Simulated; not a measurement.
# Phonons of BaIrO3 (Pm-3m) against volume, part 2 of 2

Aim: how the phonons of BaIrO3 (Pm-3m) shift with volume, and the thermal expansion that follows.

DFT PBEsol, scalar-relativistic, plane waves, PAW; PAW set soft_1.

So far, highest frequency on the path or at a solved wavevector (cm⁻¹): step 2 (response at finite wavevector) 719.

## Step 4: Phonons at the other volume, volume ratio 0.97

The phonons are repeated at this volume on the same k and q meshes.

input.yaml

```yaml
crystal:
  lattice:
    - [3.9606123707, 0.0, 0.0]
    - [0.0, 3.9606123707, 0.0]
    - [0.0, 0.0, 3.9606123707]
  atoms:
    - { symbol: Ba, position: [0.5, 0.5, 0.5] }
    - { symbol: Ir, position: [0.0, 0.0, 0.0] }
    - { symbol: O, position: [0.5, 0.0, 0.0] }
    - { symbol: O, position: [0.0, 0.5, 0.0] }
    - { symbol: O, position: [0.0, 0.0, 0.5] }
kpoints:
  mp_grid: { grid: [12, 12, 12] }
hamiltonian:
  xc: pbesol
  pseudopotentials: { kind: paw, paw: { folder: soft_1 }, xc_functional: pbe }
scf:
  occupations: { method: methfessel_paxton, width: 0.2 }
output:
  eigenvalues: true
phonons:
  method: dfpt
  qmesh: [4, 4, 4]
  temperatures: { t_max: 1000, t_step: 50 }
  qpath:
    path:
      - [[0.0, 0.0, 0.0], [0.0, 0.5, 0.0], [0.5, 0.5, 0.0], [0.0, 0.0, 0.0], [0.5, 0.5, 0.5], [0.0, 0.5, 0.0]]
      - [[0.5, 0.5, 0.5], [0.5, 0.5, 0.0]]
    npoints: 10
```

Started as:

```console
$ dft run input.yaml --threads 4 --pin off --max-ram 10240MiB --backend cpu --events-out ev --progress --plain --runs-dir out
```

Numbers of over 12 decimals in the logs are rounded to 6 here.

The log of the run:

```text
[...]
Crystal: 5 atoms, lattice volume = 62.128 Å³
Basis set: ecut = 420 eV, 1213 PW (Γ), exchange–correlation on 54×54×54 points (8 copies of the dense FFT grid, shifted against one another)
Bands: 28, of which v1, the nominal top of the filled ones, is band 23 counted from 1 (22 counted from 0)
Symmetry: 48 space group operations
k-points: 84 of 1728
[...]
SCF iter   1: F=—  HF=-19347.619384 eV  |F-HF|=—  |Δ(HF+E_count)|=         —  Δρ=8.84e-2  dr2=5.29e0  ethr=3.10e-3  ⟨swp⟩=8.2  Hψ=11875  notcnv=0
[...]
SCF iter  11: F=-19345.979498 eV  HF=-19345.979498 eV  |F-HF|=7.28e-12  |Δ(HF+E_count)|=  4.37e-11  S|Δr|=    0.00e0  Δρ=5.38e-8  dr2=1.31e-12  ethr=1.00e-12  ⟨swp⟩=10.8  Hψ=12798  notcnv=0
SCF 1 converged in 11 iterations: F = -19345.979498 eV  dr2 = 1.31e-12
[...]
NSCF: frozen V_eff on 84 k-points
[...]
SCF converged after 11 iterations
[...]
Free energy (F): -19345.979498 eV
[...]
Internal energy: -19345.980692 eV  (E = F + TS)
E sigma→0 (E₀):  -19345.979796 eV
Entropy (-TS):   0.001195 eV (0.239 meV/atom)
Fermi energy:    14.579151 eV
[...]
--- Band table (eV; the first three rows and the last of 84) ---
  k-point 0: bands = [... 19 lower, 11.1712, 12.0379, 12.0379, 12.0379, 14.2409, 14.2409, 17.7516, 17.7516, ... 1 higher]
  k-point 1: bands = [... 19 lower, 11.5738, 11.7735, 12.1860, 12.1860, 14.2416, 14.6880, 17.8838, 17.8905, ... 1 higher]
  k-point 2: bands = [... 19 lower, 11.6110, 11.6110, 12.7201, 12.7201, 14.2437, 15.5049, 18.2462, 18.2834, ... 1 higher]
  k-point 83: bands = [... 19 lower, 12.3815, 15.3687, 15.3687, 15.3687, 19.3110, 19.3110, 19.3110, 20.5994, ... 1 higher]
[...]
ASR residual: 2.989e-5 → 0.000e0 eV/Å²; symmetrization residual: 6.386e-6 eV/Å²
  ASR residual per site (eV/Å²): 1.17e-5 2.99e-5 2.64e-5 2.64e-5 2.64e-5
[...]
--- Phonons (arbitrary-q DFPT): 10 irreducible q on the 4×4×4 mesh ---
[...]
interpolated dispersion: 62 rows × 15 modes
[...]
```

Wall time 19 min (4 threads of Intel Xeon Platinum 8559C (Emerald Rapids), shared host); peak memory 6.1 GiB.

Numbers from this step:

* sum-rule residual before enforcement: 2.99e-5 eV/Å²
* lowest frequency on the path: -190.9 cm⁻¹
* highest frequency on the path or at a solved wavevector: 775.6 cm⁻¹
* highest optical mode at the zone centre (no LO-TO term): 609.5 cm⁻¹
* lowest optical zone-centre mode: 63.01 cm⁻¹
* lowest mode on the q mesh (acoustic modes at Γ apart): -188.9 cm⁻¹

Frequencies (cm⁻¹) solved at each irreducible wavevector; negative means imaginary. Frequencies by wavevector, by row:

```tsv
q in reciprocal lattice units	star	mode 1	mode 2	mode 3	mode 4	mode 13	mode 14	mode 15
0 0 0	1	0	0	0	63	609.5	609.5	609.5
0 0 0.25	6	-69	-69	68.2	68.2	609.3	609.3	697.8
0 0 -0.5	3	-154.8	-154.8	93.1	106.9	609.8	609.8	761.7
0 0.25 0.25	12	-111.3	13.7	18.5	81.8	608.7	693.3	705.9
0 0.25 -0.5	12	-182.2	-138.2	75.4	80.8	609	693.2	761.8
0 -0.5 -0.5	3	-174.9	-111.4	-111.4	-50	609.3	759	773.1
0.25 0.25 0.25	8	-130.5	-84.8	-84.8	99	687.5	703.5	703.5
0.25 0.25 -0.5	12	-188.3	-171.2	-91.2	102.1	687.6	697.8	759.5
0.25 -0.5 -0.5	6	-188.2	-173.6	-173.6	107.5	689.4	759.2	769.1
-0.5 -0.5 -0.5	1	-188.9	-188.9	-188.9	125.1	746	775.6	775.6
```

The highest optical mode at the zone centre (no LO-TO term) is 609.5 cm⁻¹, +50.2 cm⁻¹ against the base run.

## Step 5: Relaxing at another volume, volume ratio 1.03

The volume is scaled by 1.03 and held; symmetry leaves nothing to relax, so this is a single point. The modes can then be followed against volume.

input.yaml, the sections that differ from step 4:

```yaml
crystal:
  lattice:
    - [4.0406463048, 0.0, 0.0]
    - [0.0, 4.0406463048, 0.0]
    - [0.0, 0.0, 4.0406463048]
  atoms:
    - { symbol: Ba, position: [0.5, 0.5, 0.5] }
    - { symbol: Ir, position: [0.0, 0.0, 0.0] }
    - { symbol: O, position: [0.5, 0.0, 0.0] }
    - { symbol: O, position: [0.0, 0.5, 0.0] }
    - { symbol: O, position: [0.0, 0.0, 0.5] }
output:
  forces: true
  stress: true
  eigenvalues: true
# kpoints, hamiltonian, scf: as in step 4
# phonons: removed
```

The log of the run:

```text
[...]
Crystal: 5 atoms, lattice volume = 65.971 Å³
Basis set: ecut = 420 eV, 1309 PW (Γ), exchange–correlation on 60×60×60 points (8 copies of the dense FFT grid, shifted against one another)
Bands: 28, of which v1, the nominal top of the filled ones, is band 23 counted from 1 (22 counted from 0)
Symmetry: 48 space group operations
[...]
k-points: 84 of 1728
[...]
k-point 0: bands = [... 19 lower, 10.3037, 11.0229, 11.0229, 11.0229, 12.8858, 12.8858, 16.6909, 16.6909, ... 1 higher]
  k-point 1: bands = [... 19 lower, 10.6307, 10.7601, 11.1733, 11.1733, 12.8862, 13.3169, 16.8124, 16.8195, ... 1 higher]
  k-point 2: bands = [... 19 lower, 10.6559, 10.6559, 11.6798, 11.6798, 12.8874, 14.0776, 17.1459, 17.1803, ... 1 higher]
  k-point 83: bands = [... 19 lower, 11.4072, 14.0552, 14.0552, 14.0552, 18.0660, 18.0660, 18.0660, 18.8776, ... 1 higher]
[key lines of the parts left out:]
SCF converged after 8 iterations
Free energy (F): -19345.983042 eV
Fermi energy:    13.345212 eV
P = ⅓ Tr σ = -5.1144 GPa (-51.144 kbar)
```

Elapsed: 1.5 s, on 4 threads; peak memory 0.53 GiB; 5.4 s of CPU time.

Numbers from this step:

```
pressure        : -5.114 GPa
volume per atom : 13.19 Å³
```

The run ends at a pressure of -5.11 GPa.

## Step 6: Phonons at the other volume, volume ratio 1.03

The phonons are repeated at this volume on the same k and q meshes.

input.yaml, as its differences from that of step 5:

```diff
@@ -19,4 +19,11 @@
 output:
-  forces: true
-  stress: true
   eigenvalues: true
+phonons:
+  method: dfpt
+  qmesh: [4, 4, 4]
+  temperatures: { t_max: 1000, t_step: 50 }
+  qpath:
+    path:
+      - [[0.0, 0.0, 0.0], [0.0, 0.5, 0.0], [0.5, 0.5, 0.0], [0.0, 0.0, 0.0], [0.5, 0.5, 0.5], [0.0, 0.5, 0.0]]
+      - [[0.5, 0.5, 0.5], [0.5, 0.5, 0.0]]
+    npoints: 10
```

The log of the run:

```text
[...]
Crystal: 5 atoms, lattice volume = 65.971 Å³
Basis set: ecut = 420 eV, 1309 PW (Γ), exchange–correlation on 60×60×60 points (8 copies of the dense FFT grid, shifted against one another)
Bands: 28, of which v1, the nominal top of the filled ones, is band 23 counted from 1 (22 counted from 0)
Symmetry: 48 space group operations
k-points: 84 of 1728
[...]
k-point 83: bands = [... 19 lower, 11.4072, 14.0551, 14.0551, 14.0551, 18.0660, 18.0660, 18.0660, 18.8775, ... 1 higher]
[...]
ASR residual: 2.545e-5 → 0.000e0 eV/Å²; symmetrization residual: 5.471e-6 eV/Å²
  ASR residual per site (eV/Å²): 7.18e-6 2.55e-5 1.48e-5 1.48e-5 1.48e-5
[...]
--- Phonons (arbitrary-q DFPT): 10 irreducible q on the 4×4×4 mesh ---
[...]
interpolated dispersion: 62 rows × 15 modes
[...]
[key lines of the parts left out:]
SCF converged after 11 iterations
Free energy (F): -19345.983042 eV
Fermi energy:    13.345075 eV
```

Elapsed: 20 min, on 4 threads; peak memory 6.2 GiB; 76 min of CPU time.

Numbers from this step:

```
sum-rule residual before enforcement                    : 2.55e-5 eV/Å²
lowest frequency on the path                            : -195.1 cm⁻¹
highest frequency on the path or at a solved wavevector : 668.4 cm⁻¹
highest optical mode at the zone centre (no LO-TO term) : 509.5 cm⁻¹
lowest optical zone-centre mode                         : -17.11 cm⁻¹
lowest mode on the q mesh (acoustic modes at Γ apart)   : -195.2 cm⁻¹
```

Frequencies (cm⁻¹) solved at each irreducible wavevector; negative means imaginary. Frequencies by wavevector, by row:

```tsv
q in reciprocal lattice units	star	mode 1	mode 2	mode 3	mode 4	mode 13	mode 14	mode 15
0 0 0	1	-17.1	-17.1	-17.1	0	509.5	509.5	509.5
0 0 0.25	6	-80.7	-80.7	58.4	58.4	508.1	508.1	588.5
0 0 -0.5	3	-136.8	-136.8	54.3	88.4	506.5	506.5	659.2
0 0.25 0.25	12	-118.2	-60	-49	46	506.4	586.1	594
0 0.25 -0.5	12	-178	-127.5	12.1	35.1	504.7	584	657.6
0 -0.5 -0.5	3	-178.3	-111.2	-111.2	-75	503.3	651.5	668.4
0.25 0.25 0.25	8	-137.3	-98.4	-98.4	77.9	582.8	591.9	591.9
0.25 0.25 -0.5	12	-183.1	-169.7	-109.8	77	581.9	584.3	654.2
0.25 -0.5 -0.5	6	-190.9	-170.8	-170.8	63.1	580.1	650.5	661.9
-0.5 -0.5 -0.5	1	-195.2	-195.2	-195.2	101.5	638.4	665.6	665.6
```

The highest optical mode at the zone centre (no LO-TO term) is 509.5 cm⁻¹, -49.8 cm⁻¹ against the base run.

## Step 7: Grüneisen parameters

The Grüneisen parameter of a mode is minus the logarithmic change of its frequency with volume, −d ln ω / d ln V; weighted by heat capacity it gives the expansion.

Numbers from this step:

| Quantity | Value |
| --- | --- |
| bulk modulus | 185.6 GPa |

Phonon branches along the path, in cm⁻¹:

```tsv
point	branch 1	branch 2	branch 3	branch 4	branch 12	branch 13	branch 14	branch 15
Γ	0	0	0	48	126	559	559	559
halfway	-68	-68	64	64	188	558	558	642
X	-143	-143	79	97	226	558	558	709
halfway	-179	-130	61	65	230	557	637	708
M	-175	-108	-108	-59	248	556	703	719
halfway	-109	-31	9	68	219	558	638	649
Γ	0	0	0	48	126	559	559	559
halfway	-129	-85	-85	91	220	634	647	647
R	-191	-191	-191	116	229	690	719	719
halfway	-184	-169	-95	91	211	634	640	705
X	-143	-143	79	97	226	558	558	709
jump to R	-191	-191	-191	116	229	690	719	719
halfway	-188	-171	-171	90	218	634	703	714
M	-175	-108	-108	-59	248	556	703	719
```

The same for volume x 0.97:

```tsv
point	branch 1	branch 2	branch 3	branch 4	branch 12	branch 13	branch 14	branch 15
Γ	0	0	0	63	142	610	610	610
X	-155	-155	93	107	233	610	610	762
M	-175	-111	-111	-50	254	609	759	773
Γ	0	0	0	63	142	610	610	610
R	-189	-189	-189	125	242	746	776	776
X	-155	-155	93	107	233	610	610	762
R	-189	-189	-189	125	242	746	776	776
M	-175	-111	-111	-50	254	609	759	773
```

The same for volume x 1.03:

```tsv
point	branch 1	branch 2	branch 3	branch 4	branch 12	branch 13	branch 14	branch 15
Γ	-17	-17	-17	0	112	510	510	510
X	-137	-137	54	88	217	506	506	659
M	-178	-111	-111	-75	237	503	652	668
Γ	-17	-17	-17	0	112	510	510	510
R	-195	-195	-195	102	216	638	666	666
X	-137	-137	54	88	217	506	506	659
R	-195	-195	-195	102	216	638	666	666
M	-178	-111	-111	-75	237	503	652	668
```

## Step 8: Summary of results

```json
{
  "bulk modulus": "186 GPa"
}
```

**Reading.** No expansion is given, because modes are imaginary at one volume or more. The highest optical mode at Γ goes from 609 to 510 cm⁻¹ as the cell grows, a Grüneisen parameter of 2.98. Branches are matched by rank, so values near crossings are rough. With no gap, or one that is small against the smearing, the frequencies hang on the k mesh and the smearing, most of all near Kohn anomalies. The phonon runs are without spin polarisation, although the cell has an odd electron count. Spin-orbit coupling is left out, which can matter for the heavy elements here. The PAW files were made for PBE and serve the other functionals too. A phonon run warned that its eigensolver left some bands unconverged in a pass.

[Logs are printed without paths, hosts, clocks, repeated set-up lines and the standing remarks that a program may print on its own settings, such as how far it seeks lower states.]

[Hosts, paths, dates, database ids (printed as entryN), source tags and the programs' standing remarks are cut or masked in the printed files.]
